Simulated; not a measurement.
**CaSi3Ir: parallel and opposed starts**

Does CaSi3Ir prefer parallel or opposed moments?

Main program and level: unnamed code; PBE; plane-wave spin-polarised DFT, collinear, PAW, self-consistent single point; PAW set soft_1.

## (1) Set-up

The structure is tetragonal, space group I4mm (No. 107). Conventional cell: a = 4.189 Å, b = 4.189 Å, c = 9.887 Å, α = 90.00°, β = 90.00°, γ = 90.00°. Ca has 12 Si at 3.10 to 3.31 Å and 4 Ir at 3.30 Å nearest. Nearest to Si lie 1 Ir at 2.35 Å and 4 Si at 2.57 Å and 4 Ca at 3.10 Å. Si has 2 Ir at 2.37 Å and 6 Si at 2.57 to 2.96 Å and 4 Ca at 3.17 to 3.31 Å nearest. Nearest to Ir lie 5 Si at 2.35 to 2.37 Å and 4 Ca at 3.30 Å. Farther neighbours are not listed.

## (2) Start 1: ferro +

The first start has every moment pointing the same way.

input.yaml reads:

```yaml
crystal:
  lattice:
    - [-2.0945033, 2.0945033, 4.94328244]
    - [2.0945033, -2.0945033, 4.94328244]
    - [2.0945033, 2.0945033, -4.94328244]
  atoms:
    - { symbol: Ca, position: [0.99997465, 0.99997465, 0.0] }
    - { symbol: Si, position: [0.40895194, 0.40895194, 0.0] }
    - { symbol: Si, position: [0.25904259, 0.75904259, 0.5] }
    - { symbol: Si, position: [0.75904259, 0.25904259, 0.5] }
    - { symbol: Ir, position: [0.64711824, 0.64711824, 0.0], spin: 1.0 }
magnetization:
  spin_polarized: true
kpoints:
  mp_grid: { grid: [10, 10, 10] }
hamiltonian:
  xc: pbe
  pseudopotentials: { kind: paw, paw: { folder: soft_1 } }
scf:
  occupations: { method: fermi_dirac, width: 0.05 }
  lower_state_search: "off"
checkpoint:
  write: ground.run
  compress: false
  write_wavefunctions: false
  write_every: 100000
```

On the command line:

```console
$ dft run input.yaml --threads 4 --pin off --max-ram 8192MiB --backend cpu --events-out ev --progress --plain --runs-dir out
```

Numbers of over 12 decimals in the logs are rounded to 6 here.

The program printed:

```text
Engine: dft, x86_64-unknown-linux-gnu
Pseudopotentials: kind: paw
Pseudopotential: Ca, paw, valence charge 10, recommended cutoff 420 eV (normal), soft_1/Ca.paw
Pseudopotential: Si, paw, valence charge 4, recommended cutoff 420 eV (normal), soft_1/Si.paw
Pseudopotential: Ir, paw, valence charge 17, recommended cutoff 420 eV (normal), soft_1/Ir.paw
Functional definition: PBE
  parameter kappa = 0.804
  parameter beta = 0.066725
  exchange = pbe_x(kappa = kappa, mu = beta*pi^2/3)
  correlation = pbe_c(beta = beta)
Crystal: 5 atoms, lattice volume = 86.744 Å³
Basis set: ecut = 420 eV, 1661 PW (Γ)
Bands: 25, of which v1, the nominal top of the filled ones, is band 20 counted from 1 (19 counted from 0)
Symmetry: 8 space group operations
Space group: I4mm (ITA 107), of the structure as read, at distance tolerance 4.4e-5 Å
Magnetic group: BNS 107.227 (UNI 887), of the structure as read, at distance tolerance 4.4e-5 Å
k-points: 102 of 1000 (time reversal used)
Non-local potential: Ca, projectors of the file, l = 0: 3, l = 1: 2, l = 2: 2
Non-local potential: Si, projectors of the file, l = 0: 2, l = 1: 2, l = 2: 1
Non-local potential: Ir, projectors of the file, l = 0: 3, l = 1: 2, l = 2: 2, l = 3: 1
PAW form: soft (Blöchl's): semilocal exchange-correlation on the pseudo side does not see the compensation charge
PAW one-centre angular grid: Ca, 110 points (default); XC on 64 Gauss nodes
PAW one-centre angular grid: Si, 110 points (default); XC on 64 Gauss nodes
PAW one-centre angular grid: Ir, 590 points (default); XC on 64 Gauss nodes
Initial density: superposition of atomic densities (chi_scale 0.1, normalization cell, long waves kept (reshape's long-wave potential 0.00 eV rms))
Starting moments: Σ|m| = 1 μB on 1 of 5 sites
Initial wavefunctions: pseudopotential atomic-orbital guess
Functional: x = pbe(κ = 0.804, μ = 0.219515), c = pbe(β = 0.066725)
SCF iter   1: F=—  HF=-15666.290681 eV  |F-HF|=—  |Δ(HF+E_count)|=         —  Δρ=6.05e-2 (↑6.05e-2 ↓2.95e-2)  dr2=1.21e1  dr2_m=3.25e-1  M=0.182 μB ∫|m|=0.292 μB  β_m=0.30  ethr=3.10e-3  ⟨swp⟩=8.2  Hψ=29031  notcnv=0
preconditioner: auto → Kerker (q_TF=auto, 2.388 Å⁻¹)  [metal: Δε(μ)=0.013 eV  Ē_g=6.440 eV  σ=0.050 eV  W_gap=0.07  n_scr=14 (ndim 8)  ℏωp=19.1 eV  f_vac=0.000  D(μ)=2.02/eV (n_scr^D=10)]
spin=Collinear: Kerker preconditioning applied to the charge; magnetization (m = ρ↑ − ρ↓) channel mixes plain (no charge-response kernel on spin).
SCF iter   2: F=—  HF=-15664.641046 eV  |F-HF|=—  |Δ(HF+E_count)|=    1.65e0  Δρ=2.97e-2 (↑2.97e-2 ↓1.60e-2)  dr2=1.94e0  dr2_m=1.92e-1  M=0.118 μB ∫|m|=0.194 μB  β_m=0.30  ethr=3.10e-3  ⟨swp⟩=3.8  Hψ=12396  notcnv=0  defer=81
SCF iter   3: F=—  HF=-15664.339575 eV  |F-HF|=—  |Δ(HF+E_count)|=   3.01e-1  Δρ=1.53e-2 (↑1.43e-2 ↓1.53e-2)  dr2=4.52e-1  dr2_m=1.11e-1  M=0.079 μB ∫|m|=0.138 μB  β_m=0.30  ethr=3.10e-3  ⟨swp⟩=3.1  Hψ=8512  notcnv=0  defer=85
SCF iter   4: F=—  HF=-15664.251557 eV  |F-HF|=—  |Δ(HF+E_count)|=   8.80e-2  Δρ=1.07e-2 (↑7.56e-3 ↓1.07e-2)  dr2=3.27e-2  dr2_m=6.12e-2  M=0.062 μB ∫|m|=0.108 μB  β_m=0.30  ethr=1.16e-3  ⟨swp⟩=3.4  Hψ=11610  notcnv=0  defer=111
SCF iter   5: F=—  HF=-15664.253766 eV  |F-HF|=—  |Δ(HF+E_count)|=   2.21e-3  Δρ=6.81e-3 (↑6.81e-3 ↓6.67e-3)  dr2=8.27e-3  dr2_m=3.41e-2  M=0.048 μB ∫|m|=0.086 μB  β_m=0.30  ethr=8.38e-5  ⟨swp⟩=2.5  Hψ=8253  notcnv=0  defer=113
SCF iter   6: F=—  HF=-15664.257929 eV  |F-HF|=—  |Δ(HF+E_count)|=   4.16e-3  Δρ=5.19e-3 (↑5.19e-3 ↓4.67e-3)  dr2=1.43e-3  dr2_m=1.92e-2  M=0.036 μB ∫|m|=0.068 μB  β_m=0.30  ethr=2.12e-5  ⟨swp⟩=2.1  Hψ=9084  notcnv=0  defer=113
SCF iter   7: F=—  HF=-15664.260504 eV  |F-HF|=—  |Δ(HF+E_count)|=   2.57e-3  Δρ=3.75e-3 (↑3.67e-3 ↓3.75e-3)  dr2=3.36e-4  dr2_m=1.08e-2  M=0.027 μB ∫|m|=0.054 μB  β_m=0.30  ethr=3.68e-6  ⟨swp⟩=2.1  Hψ=7960  notcnv=0  defer=113
Mixer restart at iter 7: flushing history
spin-set hold released at iteration 7 (site moments contracting): the magnetisation degrees of freedom join the quasi-Newton model from the next iteration; the mixer history was flushed
SCF iter   8: F=—  HF=-15664.262153 eV  |F-HF|=—  |Δ(HF+E_count)|=   1.65e-3  Δρ=2.81e-3 (↑2.77e-3 ↓2.81e-3)  dr2=2.18e-4  dr2_m=6.15e-3  M=0.020 μB ∫|m|=0.042 μB  β_m=0.65  ethr=8.60e-7  ⟨swp⟩=2.0  Hψ=6499  notcnv=0  defer=113
SCF iter   9: F=—  HF=-15664.264500 eV  |F-HF|=—  |Δ(HF+E_count)|=   2.35e-3  Δρ=1.33e-4 (↑1.17e-4 ↓1.33e-4)  dr2=1.75e-5  dr2_m=1.05e-5  M=0.000 μB ∫|m|=0.005 μB  β_m=0.82  ethr=5.58e-7  ⟨swp⟩=3.2  Hψ=10417  notcnv=0  defer=113
SCF iter  10: F=—  HF=-15664.264516 eV  |F-HF|=—  |Δ(HF+E_count)|=   1.67e-5  Δρ=5.34e-5 (↑5.34e-5 ↓3.91e-5)  dr2=6.40e-6  dr2_m=1.08e-6  M=-0.000 μB ∫|m|=0.002 μB  β_m=0.91  ethr=4.49e-8  ⟨swp⟩=2.0  Hψ=7533  notcnv=0  defer=113
SCF iter  11: F=—  HF=-15664.264519 eV  |F-HF|=—  |Δ(HF+E_count)|=   2.12e-6  Δρ=2.65e-5 (↑2.26e-5 ↓2.65e-5)  dr2=3.88e-6  dr2_m=1.40e-8  M=-0.000 μB ∫|m|=0.000 μB  β_m=0.80  ethr=1.64e-8  ⟨swp⟩=2.0  Hψ=8050  notcnv=0  defer=113
SCF iter  12: F=—  HF=-15664.264518 eV  |F-HF|=—  |Δ(HF+E_count)|=   5.15e-7  Δρ=7.86e-6 (↑6.17e-6 ↓7.86e-6)  dr2=2.25e-7  dr2_m=1.94e-8  M=-0.000 μB ∫|m|=0.000 μB  β_m=0.90  ethr=9.95e-9  ⟨swp⟩=2.2  Hψ=6987  notcnv=0  defer=113
iter 13 did not close the SCF: its close was put off for a magnetic moment that had not settled (scf_convergence_deferred on its scf_iter line)
SCF iter  13: F=-15664.264518 eV  HF=-15664.264518 eV  |F-HF|=3.67e-10  |Δ(HF+E_count)|=   1.16e-9  Δρ=1.76e-6 (↑1.68e-6 ↓1.76e-6)  dr2=6.19e-9  dr2_m=1.72e-9  M=0.000 μB ∫|m|=0.000 μB  β_m=0.93  ethr=2.56e-10  ⟨swp⟩=2.0  Hψ=9794  notcnv=0
iter 14 did not close the SCF: its close was put off for a magnetic moment that had not settled (scf_convergence_deferred on its scf_iter line)
SCF iter  14: F=-15664.264518 eV  HF=-15664.264518 eV  |F-HF|=1.31e-10  |Δ(HF+E_count)|=   2.86e-9  Δρ=3.38e-7 (↑3.38e-7 ↓2.83e-7)  dr2=1.09e-10  dr2_m=5.51e-11  M=0.000 μB ∫|m|=0.000 μB  β_m=0.96  ethr=1.59e-11  ⟨swp⟩=1.0  Hψ=13922  notcnv=0
SCF iter  15: F=-15664.264518 eV  HF=-15664.264518 eV  |F-HF|=7.28e-12  |Δ(HF+E_count)|=  1.84e-10  Δρ=5.54e-8 (↑5.54e-8 ↓4.96e-8)  dr2=1.03e-11  dr2_m=5.46e-13  M=0.000 μB ∫|m|=0.000 μB  ethr=1.00e-12  ⟨swp⟩=1.0  Hψ=13254  notcnv=0
WARN: the starting moments were not kept: the SCF closed with an absolute magnetisation of 1.4e-6 μB, where they sum to 1 μB in size (1 site). That is at most 0.1 of that sum. Measured as dr2_m measures the in/out step, that magnetisation stands 1.0e-13 eV from none, at or under the dr2_threshold of 1.0e-7 eV: it is no larger than a step whose dr2_m would equal this threshold. The system may hold no moment; this SCF  [...]
SCF 1 converged in 15 iterations: F = -15664.264518 eV  dr2 = 1.03e-11
  greatest PAW one-centre occupation: 1.000 electrons in one spin orbital (limit 2), on the Ir atom at site 4 (counted from 0), in its partial waves of l = 0
SCF converged after 15 iterations
Magnetization: 0.0000 μB (19.5000 up, 19.5000 down)
Absolute magnetization: 0.0000 μB (∫|ρ↑−ρ↓|, with the PAW one-centre terms)
Spin contamination: 0.0000 ħ² per cell (⟨S²⟩ above its minimum at these occupations)
Per-site moments (μB) at R_I (Å): [(8.389365845703705e-8, 1.277000), (1.9874208815976473e-7, 0.971292), (-8.976700436224326e-8, 0.977145), (-8.97670043712809e-8, 0.977145), (5.865690526183357e-8, 0.971292)]
Free energy (F): -15664.264518 eV
Harris-Foulkes:  -15664.264518 eV  (|F-HF|=7.28e-12)
Internal energy: -15664.247280 eV  (E = F + TS)
E sigma→0 (E₀):  -15664.255899 eV
Entropy (-TS):   -0.017238 eV (-3.448 meV/atom)
Fermi energy:    11.561494 eV
--- Per-component energies (eV) ---
  E_band       = -338.911180
  E_kinetic    = 922.978190
  E_local      = -2964.578811  (includes V_loc(G=0)·N_el)
  E_nonlocal   = 346.248743
  E_hartree    = 1138.913325
  E_xc         = -531.627163
  E_vxc        = -564.254788  (∫ρ·V_xc dr)
  E_paw        = -11664.590062  (= ΣΔE_a)
  E_vpaw       = -357.131702  (= ΣTr[D̂ρ^β])
  E_aug_tail   = 0.000470  (compensation charges beyond the density's cutoff)
  E_ewald      = -2911.591972
  E_smearing   = -0.017238  (= −TS)
  E_closure    = -0.000000  (closes the sum)
  Σ components = -15664.264518   (vs F -15664.264518, Δ=0.00e0)
```

The job ended after 12 s (4 threads of Intel Xeon Platinum 8488C (Sapphire Rapids), shared host; peak memory 0.69 GiB; 45 s of CPU time).

In the SCF lines HF is the Harris–Foulkes energy and dr2 the Hartree energy of the density residual, in eV; the loop may stop once dr2 is under the threshold and the program's other checks hold. Hψ counts applications of the Hamiltonian.

The site moment vanishes on all atoms.

The run ends non-magnetic by the rule used here (no moment over 0.15 μB; the largest is 0.000).

## (3) Order 2, typed as antiferro q=(0,1/2,0) +−

Wavevectors q are in fractions of the reciprocal vectors of the first cell as typed.

Opposed moments come next; the k mesh has the same density, so that energies compare.

This order needs a doubled cell of 10 atoms.

input.yaml, the sections that differ from step 2:

```yaml
crystal:
  lattice:
    - [-2.0945033, 2.0945033, 4.94328244]
    - [4.1890066, -4.1890066, 9.88656488]
    - [2.0945033, 2.0945033, -4.94328244]
  atoms:
    - { symbol: Ca, position: [0.99997465, 0.499987325, 0.0] }
    - { symbol: Ca, position: [0.99997465, 0.999987325, 0.0] }
    - { symbol: Si, position: [0.40895194, 0.20447597, 0.0] }
    - { symbol: Si, position: [0.40895194, 0.70447597, 0.0] }
    - { symbol: Si, position: [0.25904259, 0.379521295, 0.5] }
    - { symbol: Si, position: [0.25904259, 0.879521295, 0.5] }
    - { symbol: Si, position: [0.75904259, 0.129521295, 0.5] }
    - { symbol: Si, position: [0.75904259, 0.629521295, 0.5] }
    - { symbol: Ir, position: [0.64711824, 0.32355912, 0.0], spin: 1.0 }
    - { symbol: Ir, position: [0.64711824, 0.82355912, 0.0], spin: -1.0 }
kpoints:
  mp_grid: { grid: [10, 5, 10] }
output:
  write_density: true
  write_potential: true
  elf: true
  volumetric_format: npy
# magnetization, hamiltonian, scf, checkpoint: as in step 2
```

The program printed:

```text
[...]
Crystal: 10 atoms, lattice volume = 173.487 Å³
Basis set: ecut = 420 eV, 3357 PW (Γ)
Bands: 50, of which v1, the nominal top of the filled ones, is band 39 counted from 1 (38 counted from 0)
Symmetry: 2 space group operations
[...]
k-points: 141 of 500 (time reversal used)
[...]
Starting moments: Σ|m| = 2 μB on 2 of 10 sites
Starting magnetic order: antiferromagnet; a translation exchanges its spin sublattices: spin-degenerate at every k-point
[...]
SCF iter   1: F=—  HF=-31332.580120 eV  |F-HF|=—  |Δ(HF+E_count)|=         —  Δρ=4.78e-2 (↑4.78e-2 ↓4.78e-2)  dr2=2.44e1  dr2_m=6.55e-1  M=0.000 μB ∫|m|=0.559 μB  β_m=0.30  ethr=3.10e-3  ⟨swp⟩=9.2  Hψ=35713  notcnv=0  defer=35
[...]
SCF iter  15: F=-31328.529036 eV  HF=-31328.529036 eV  |F-HF|=7.28e-12  |Δ(HF+E_count)|=  5.38e-10  Δρ=5.41e-8 (↑5.41e-8 ↓5.41e-8)  dr2=1.64e-11  dr2_m=1.69e-12  M=0.000 μB ∫|m|=0.000 μB  ethr=1.00e-12  ⟨swp⟩=1.0  Hψ=17504  notcnv=0
[...]
SCF 1 converged in 15 iterations: F = -31328.529036 eV  dr2 = 1.64e-11
[...]
SCF converged after 15 iterations
Magnetization: 0.0000 μB (39.0000 up, 39.0000 down)
Absolute magnetization: 0.0000 μB (∫|ρ↑−ρ↓|, with the PAW one-centre terms)
[...]
Per-site moments (μB) at R_I (Å): [(-3.50880803578576e-8, 1.277000), (3.5088080357857605e-8, 1.277000), (9.285801920105826e-8, 0.971292), (-9.285801920105829e-8, 0.971292), (-6.315173106576431e-8, 0.977145), (6.315173106576427e-8, 0.977145), (-9.385472899392184e-8, 0.977145), (9.385472899392177e-8, 0.977145), (-1.910941953602301e-7, 0.971292), (1.9109419536023017e-7, 0.971292)]
Free energy (F): -31328.529036 eV
[...]
Internal energy: -31328.494561 eV  (E = F + TS)
E sigma→0 (E₀):  -31328.511798 eV
Entropy (-TS):   -0.034475 eV (-3.448 meV/atom)
Fermi energy:    11.561494 eV
[...]
--- Band table (eV; the first three rows and the last of 282) ---
  k-point 0 ↑: bands = [... 35 lower, 10.4149, 10.4149, 10.8179, 11.6079, 12.1788, 12.1788, 12.3678, 12.4658, ... 7 higher]
  k-point 1 ↑: bands = [... 35 lower, 10.5445, 10.6677, 11.0986, 11.4613, 11.5914, 11.8955, 12.5006, 12.9689, ... 7 higher]
  k-point 2 ↑: bands = [... 35 lower, 10.0542, 10.6923, 10.9712, 10.9836, 11.7435, 12.2305, 12.8468, 13.9818, ... 7 higher]
  k-point 140 ↓: bands = [... 35 lower, 10.2513, 11.0848, 11.9830, 12.4676, 12.6855, 13.2795, 13.5885, 13.7674, ... 7 higher]
```

Wall time 35 s (4 threads); peak memory 1.6 GiB; 2.3 min of CPU time.

The site moment vanishes on all atoms.

The run ends non-magnetic by the rule used here (no moment over 0.15 μB; the largest is 0.000).

## (4) Start 3: antiferro q=(1/2,1/2,1/2) +−

The density is converged from the given moments; the state reached depends on that start.

The cell is doubled to 10 atoms to hold this order.

This run holds the same structure in another cell (a 5.763 → 11.526 Å, b 11.526 → 9.887 Å, c 5.763 → 4.189 Å, α 137.4 → 90.0°, β 137.4 → 68.7°, γ 61.9 → 30.9°).

input.yaml, the sections that differ from step 3:

```yaml
crystal:
  lattice:
    - [-4.1890066, 4.1890066, 9.88656488]
    - [0.0, 0.0, 9.88656488]
    - [0.0, 4.1890066, 0.0]
  atoms:
    - { symbol: Ca, position: [0.0, 0.99997465, 0.0] }
    - { symbol: Ca, position: [0.5, 0.99997465, 0.0] }
    - { symbol: Si, position: [0.0, 0.40895194, 0.0] }
    - { symbol: Si, position: [0.5, 0.40895194, 0.0] }
    - { symbol: Si, position: [0.5, 0.75904259, 0.5] }
    - { symbol: Si, position: [0.0, 0.75904259, 0.5] }
    - { symbol: Si, position: [0.0, 0.25904259, 0.5] }
    - { symbol: Si, position: [0.5, 0.25904259, 0.5] }
    - { symbol: Ir, position: [0.0, 0.64711824, 0.0], spin: 1.0 }
    - { symbol: Ir, position: [0.5, 0.64711824, 0.0], spin: -1.0 }
kpoints:
  mp_grid: { grid: [5, 10, 10] }
# magnetization, hamiltonian, scf, checkpoint: as in step 3
# output: removed
```

The program printed:

```text
[...]
Free energy (F): -31328.529029 eV
[...]
Internal energy: -31328.494553 eV  (E = F + TS)
E sigma→0 (E₀):  -31328.511791 eV
Entropy (-TS):   -0.034475 eV (-3.448 meV/atom)
Fermi energy:    11.561491 eV
[...]
[key lines of the parts left out:]
SCF converged after 15 iterations
Magnetization: 0.0000 μB (39.0000 up, 39.0000 down)
```

It took 13 s on 4 threads; peak memory 0.96 GiB; 51 s of CPU time.

The site moment vanishes on all atoms.

The run ends non-magnetic by the rule used here (no moment over 0.15 μB; the largest is 0.000).

## (5) Order 4, typed as antiferro q=(0,0,1/2) +−

The density is converged from the given moments; the state reached depends on that start.

This order needs a doubled cell of 10 atoms.

This run holds the same structure in another cell (a 11.526 → 5.763 Å, b 9.887 → 5.763 Å, c 4.189 → 11.526 Å, α 90.0 → 137.4°, β 68.7 → 137.4°, γ 30.9 → 61.9°).

input.yaml, the sections that differ from step 4:

```yaml
crystal:
  lattice:
    - [-2.0945033, 2.0945033, 4.94328244]
    - [2.0945033, -2.0945033, 4.94328244]
    - [4.1890066, 4.1890066, -9.88656488]
  atoms:
    - { symbol: Ca, position: [0.99997465, 0.99997465, 0.0] }
    - { symbol: Ca, position: [0.99997465, 0.99997465, 0.5] }
    - { symbol: Si, position: [0.40895194, 0.40895194, 0.0] }
    - { symbol: Si, position: [0.40895194, 0.40895194, 0.5] }
    - { symbol: Si, position: [0.25904259, 0.75904259, 0.25] }
    - { symbol: Si, position: [0.25904259, 0.75904259, 0.75] }
    - { symbol: Si, position: [0.75904259, 0.25904259, 0.25] }
    - { symbol: Si, position: [0.75904259, 0.25904259, 0.75] }
    - { symbol: Ir, position: [0.64711824, 0.64711824, 0.0], spin: 1.0 }
    - { symbol: Ir, position: [0.64711824, 0.64711824, 0.5], spin: -1.0 }
kpoints:
  mp_grid: { grid: [10, 10, 5] }
# magnetization, hamiltonian, scf, checkpoint: as in step 4
```

The program printed:

```text
[...]
Crystal: 10 atoms, lattice volume = 173.487 Å³
Basis set: ecut = 420 eV, 3387 PW (Γ)
Bands: 50, of which v1, the nominal top of the filled ones, is band 39 counted from 1 (38 counted from 0)
Symmetry: 4 space group operations
[...]
k-points: 93 of 500 (time reversal used)
[...]
Starting moments: Σ|m| = 2 μB on 2 of 10 sites
[...]
Free energy (F): -31328.529036 eV
[...]
Internal energy: -31328.494561 eV  (E = F + TS)
E sigma→0 (E₀):  -31328.511798 eV
Entropy (-TS):   -0.034475 eV (-3.448 meV/atom)
Fermi energy:    11.561494 eV
[...]
[key lines of the parts left out:]
SCF converged after 15 iterations
Magnetization: 0.0000 μB (39.0000 up, 39.0000 down)
```

Wall time 17 s (4 threads); peak memory 1.2 GiB; 67 s of CPU time.

The run ends non-magnetic by the rule used here (no moment over 0.15 μB; the largest is 0.000).

## (6) Summary of results

| Property | Result |
| --- | --- |
| lowest state found | non-magnetic |
| starts that kept a moment | 0 of 4 |

None of the 4 starts keeps a moment, so these runs find no magnetism at this level; orders in larger cells may still exist. The runs' energies spread over under 0.001 meV an atom.

What this leaves open: Only free energies at a smearing of 0.05 eV are compared; with states at the Fermi level the differences shift at zero width. Only 1 distinct end states were reached, which is no proof of the ground state: further patterns and wavevectors are not in the ranking. The cell is a computed entry of a database, at its computed volume; whether it is the phase that this substance takes at low temperature was not checked, so the results belong to this structure alone. The program's own search for lower states was off in the run that this rests on.

[Logs and program files are shortened in this print: banners, set-up blocks, solver, clock and traceback lines can be left out without a mark of their own.]

[Logs are printed without paths, hosts, clocks, repeated set-up lines and the standing remarks that a program may print on its own settings, such as how far it seeks lower states.]

[Hosts, paths, dates, database ids (printed as entryN), source tags and the programs' standing remarks are cut or masked in the printed files.]

[Where a cell is said to come from a database of computed structures, the database is the Materials Project.]
